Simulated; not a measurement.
# Cu2GeTe3: unfolded bands, part 2 of 2

How much of the parent's band structure survives the superstructure in Cu2GeTe3? Spin–orbit coupling is left out of the bands unless a step names it.

DFT, LDA, plane-wave PAW, default files, scalar-relativistic.

So far: The structure; Effective bands.

## (2) Effective bands (continued)

Shapes are the site's partial DOS without matrix elements, which overweights lines from ligand s bands. The intensity by emission energy less the core level's binding energy, zero at the Fermi level; read off at these points; values in % of the unpolarised maximum:

| emission energy less the core level's binding energy (eV) | Ge K-beta valence | Ge K-beta valence, E along x | Ge K-beta valence, E along y | Ge K-beta valence, E along z | Ge L3-N1 | Cu L-alpha |
| --- | --- | --- | --- | --- | --- | --- |
| -26.0 | 0.657 | 0.620 | 0.691 | 0.659 | 0.390 | 0.0562 |
| -25.0 | 0.734 | 0.692 | 0.774 | 0.737 | 0.445 | 0.0615 |
| -24.0 | 0.827 | 0.778 | 0.872 | 0.829 | 0.513 | 0.0676 |
| -23.0 | 0.940 | 0.883 | 0.993 | 0.943 | 0.599 | 0.0746 |
| -22.0 | 1.08 | 1.01 | 1.14 | 1.08 | 0.709 | 0.0828 |
| -21.0 | 1.26 | 1.18 | 1.33 | 1.26 | 0.853 | 0.0925 |
| -20.0 | 1.49 | 1.39 | 1.58 | 1.49 | 1.05 | 0.104 |
| -19.0 | 1.80 | 1.68 | 1.91 | 1.81 | 1.33 | 0.118 |
| -18.0 | 2.23 | 2.09 | 2.38 | 2.24 | 1.74 | 0.135 |
| -17.0 | 2.88 | 2.69 | 3.06 | 2.89 | 2.41 | 0.157 |
| -16.0 | 3.90 | 3.65 | 4.13 | 3.91 | 3.62 | 0.185 |
| -15.0 | 5.68 | 5.37 | 5.98 | 5.69 | 6.16 | 0.225 |
| -14.0 | 9.18 | 8.78 | 9.57 | 9.18 | 13.1 | 0.290 |
| -13.0 | 16.2 | 15.2 | 17.1 | 16.2 | 31.6 | 0.429 |
| -12.0 | 25.2 | 21.1 | 29.1 | 25.4 | 35.1 | 0.713 |
| -11.6 | 26.4 | 21.0 | 31.7 | 26.4 | 28.7 | 0.802 |
| -11.0 | 23.5 | 18.0 | 29.1 | 23.3 | 21.1 | 0.734 |
| -10.0 | 16.1 | 13.0 | 19.0 | 16.4 | 24.3 | 0.688 |
| -9.0 | 14.1 | 12.4 | 14.7 | 15.3 | 64.4 | 0.918 |
| -8.0 | 16.1 | 15.2 | 15.8 | 17.2 | 91.9 | 1.35 |
| -7.0 | 22.9 | 22.8 | 22.9 | 23.1 | 31.3 | 1.88 |
| -6.0 | 42.5 | 43.2 | 42.6 | 41.6 | 12.6 | 3.49 |
| -5.0 | 77.9 | 77.5 | 77.9 | 78.2 | 8.40 | 9.43 |
| -4.0 | 99.9 | 98.2 | 101 | 101 | 8.60 | 32.8 |
| -3.0 | 82.1 | 84.7 | 81.9 | 79.7 | 12.6 | 71.8 |
| -2.0 | 63.7 | 65.7 | 64.4 | 60.9 | 13.8 | 63.1 |
| -1.0 | 45.2 | 46.0 | 45.1 | 44.5 | 9.87 | 23.4 |
| 0.0 | 25.8 | 25.0 | 25.0 | 27.2 | 5.81 | 7.26 |
| 1.0 | 13.4 | 13.1 | 13.1 | 14.0 | 2.05 | 2.59 |

Sums over each group's atoms; left-over states aren't shared out by site. Site centres, by row:

| group | element | shell | occupied states | centre of occupied part (eV) | centre up to the window's top (eV) |
| --- | --- | --- | --- | --- | --- |
| Te1 | Te | 5s | 1.8 | -10.98 | -9.828 |
| Te1 | Te | 5p | 4.221 | -3.596 | -2.132 |
| Te1 | Te | 4d | 0.002955 | -5.654 | -2.637 |
| Te2 | Te | 5s | 3.6 | -10.76 | -9.642 |
| Te2 | Te | 5p | 8.844 | -3.26 | -2.044 |
| Te2 | Te | 4d | 0.006625 | -5.264 | -2.779 |
| Ge4 | Ge | 4s | 1.579 | -8.719 | -6.846 |
| Ge4 | Ge | 4p | 2.421 | -4.874 | -0.7576 |
| Ge4 | Ge | 3d | 9.998 | -25.41 | -25.41 |
| Cu5 | Cu | 4s | 1.449 | -6.448 | -1.171 |
| Cu5 | Cu | 3d | 19.62 | -2.703 | -2.637 |

Recipe: projected DOS times atomic cross section and asymmetry factor (linear light, 0° from the polarisation), occupied states only, Fermi edge at 20 K, a Lorentzian width of 0.05 eV growing by 0.08 eV per eV of binding energy, and a resolution of 0.45 eV. Curves are cut 10 eV under the photon energy, above any shell that the free atom's threshold puts out of reach, or at the lower edge of the window: 11.2 eV at 21.2 eV, 26.9 eV at 150 eV, 26.9 eV at 1253.6 eV, 26.9 eV at 1486.7 eV and 26.9 eV at 9251.7 eV. A star in tables and legends marks shells that hold the states left over by the projection (0.8 % of the filled ones), a stand-in for orbitals that the files don't project on. Matrix elements of the solid and inelastic losses aren't modelled, nor non-dipole terms, which matter above 3 keV.

Share of each shell in the spectrum's area (%), by photon energy:

| shell | 21.2 eV | 150 eV | 1253.6 eV | 1486.7 eV | 9251.7 eV |
| --- | --- | --- | --- | --- | --- |
| Te 5s | 0.1 | 1.6 | 9.9 | 12.2 | 46.9 |
| Te 5p | 75.5 | 0.9 | 16.5 | 20.1 | 35.9 |
| Ge 4s | 0.0 | 0.5 | 2.6 | 3.2 | 8.7 |
| Ge 4p | 6.2 | 0.2 | 1.8 | 2.0 | 1.2 |
| Ge 3d | 0.0 | 36.0 | 36.5 | 33.2 | 2.6 |
| Cu 4s | 0.1 | 0.2 | 0.9 | 1.1 | 2.8 |
| Cu 3d | 18.0 | 60.5 | 31.5 | 27.9 | 1.8 |

Cross sections used, in Mb an electron:

| shell | 21.2 eV | 150 eV | 1253.6 eV | 1486.7 eV | 9251.7 eV |
| --- | --- | --- | --- | --- | --- |
| Te 5s | 0.034 | 0.027 | 0.0011 | 8.4e-4 | 2.5e-5 |
| Te 5p | 1.4 | 0.013 | 8.5e-4 | 6.2e-4 | 9.8e-6 |
| Ge 4s | 0.0022 | 0.028 | 0.0010 | 7.4e-4 | 1.6e-5 |
| Ge 4p | 0.73 | 0.012 | 5.3e-4 | 3.6e-4 | 2.3e-6 |
| Ge 3d | - | 0.63 | 0.0034 | 0.0019 | 1.7e-6 |
| Cu 4s | 0.027 | 0.011 | 3.9e-4 | 2.8e-4 | 5.4e-6 |
| Cu 3d | 0.80 | 0.44 | 0.0014 | 8.0e-4 | 5.7e-7 |

States with weight above 0.08 nearest the zero at Γ of the zone, within the window kept, -8.7 to 3.3 eV (levels that the program groups as degenerate share a row):

| E (eV) | weight, total |
| --- | --- |
| -2.65 | 0.58 |
| -2.58 | 0.35 |
| -2.47 | 0.29 |
| -0.56 | 0.48 |
| 0.06 | 0.85 |
| 0.18 | 0.86 |
| 0.26 | 0.83 |
| 1.50 | 0.48 |
| 2.31 | 0.67 |
| 2.69 | 0.48 |

States with weight above 0.08 nearest the zero at X of the zone, within the window kept, -8.7 to 3.3 eV (levels that the program groups as degenerate share a row):

| E (eV) | weight, total |
| --- | --- |
| -2.85 | 0.54 |
| -2.65 | 0.32 |
| -2.59 | 0.60 |
| -2.46 | 0.14 |
| -2.28 | 0.51 |
| -1.82 | 0.60 |
| -1.59 | 0.37 |
| -1.37 | 0.09 |
| 0.61 | 0.50 |
| 1.40 | 0.86 |

States with weight above 0.08 nearest the zero at U of the zone, within the window kept, -8.7 to 3.3 eV (levels that the program groups as degenerate share a row):

| E (eV) | weight, total |
| --- | --- |
| -2.54 | 0.37 |
| -2.47 | 0.29 |
| -2.37 | 0.41 |
| -1.95 | 0.39 |
| -1.70 | 0.40 |
| -1.02 | 0.10 |
| -0.66 | 0.14 |
| 0.40 | 0.29 |
| 1.87 | 0.44 |
| 2.29 | 0.31 |

States with weight above 0.08 nearest the zero at K of the zone, within the window kept, -8.7 to 3.3 eV (levels that the program groups as degenerate share a row):

| E (eV) | weight, total |
| --- | --- |
| -2.54 | 0.47 |
| -2.53 | 0.52 |
| -2.34 | 0.39 |
| -2.04 | 0.42 |
| -1.77 | 0.47 |
| -1.59 | 0.23 |
| -1.14 | 0.21 |
| 0.50 | 0.25 |
| 1.61 | 0.25 |
| 2.03 | 0.65 |

The DOS rests on a finite mesh, so a small value at the Fermi level is uncertain. At the Fermi level the DOS is 0.95 states/eV a cell, and on the broadened curves Te 5p holds 61 % of the total there.

## (3) Summary of results

```json
{
  "least gap of the main run, on its meshes and path": "under 0.05 eV or none",
  "weight of the stored levels near the edges (6 eV each way at most) held by levels of under half a state": "53 %, in 16.1 levels a point",
  "strongest listed peak within 13 eV of the zero, at 1486.7 eV": "2.5 eV binding, mostly Cu 3d",
  "strongest listed peak within 13 eV of the zero, at 21.2 eV": "3.5 eV binding, mostly Te 5p",
  "Cu 3d centre of the filled part": "-2.70 eV (9.8 states an atom)"
}
```

What this shows: In Cu2GeTe3, 9 % of the unfolded weight of the stored levels near the edges (6 eV each way at most) lies in levels of weight 0.8 or more, which follow one band of the small cell, and 53 % in levels under 0.5; close or degenerate levels can share a band's weight without a visible splitting, and the cell has no clear gap on its mesh. At 21.2 eV the valence spectrum has its highest listed peaks within 10.8 eV at 1.1 eV (Te 5p), 2.5 eV (Cu 3d) and 3.5 eV (Te 5p). At 1486.7 eV the valence spectrum has its highest listed peaks within 13 eV at 2.5 eV (Cu 3d), 3.5 eV (Cu 3d) and 11.7 eV (Te 5s). The shell named is the one with most of the intensity, cross sections included, not always the one with most states there. In the main run, from 1486.7 eV towards hard X-rays the Te 5s share grows by 35 points, as its cross section falls more slowly with photon energy than those of the shells it gains on. The structure comes from a computed Materials Project entry, not from a measurement. Semilocal functionals put filled localised shells such as Ge 3d too near the top of the filled states. Spin–orbit coupling is left out, which matters for the heavy atoms here. The small cell is a construct: the lattice that results if the sites told apart by the superstructure are taken as alike. No such crystal need exist. Point labels of the unfolded spectra are those of the small cell's ideal zone; band tables of other cells use their own zones, and a strained cell shifts the points a little. In an ordered cell, fractional weights come from the new period, which folds the small cell's bands onto each other and mixes them.

Run time: 10 min on 2 threads of Arm Neoverse N1, shared host (SCF, states at listed k-points, bands and DOS, LDA, Cu2GeTe3, 6 atoms, k-mesh 10×10×10, cutoff 420 eV, dense mesh 14×14×14).

[Logs are printed without paths, hosts, clocks, repeated set-up lines and the standing remarks that a program may print on its own settings, such as how far it seeks lower states.]

[Hosts, paths, dates, database ids (printed as entryN), source tags and the programs' standing remarks are cut or masked in the printed files.]

[Maps of the electrostatic potential energy from the program leave out the sawtooth potential of an applied field or a dipole correction, so their vacuum need not be flat; work functions include it.]
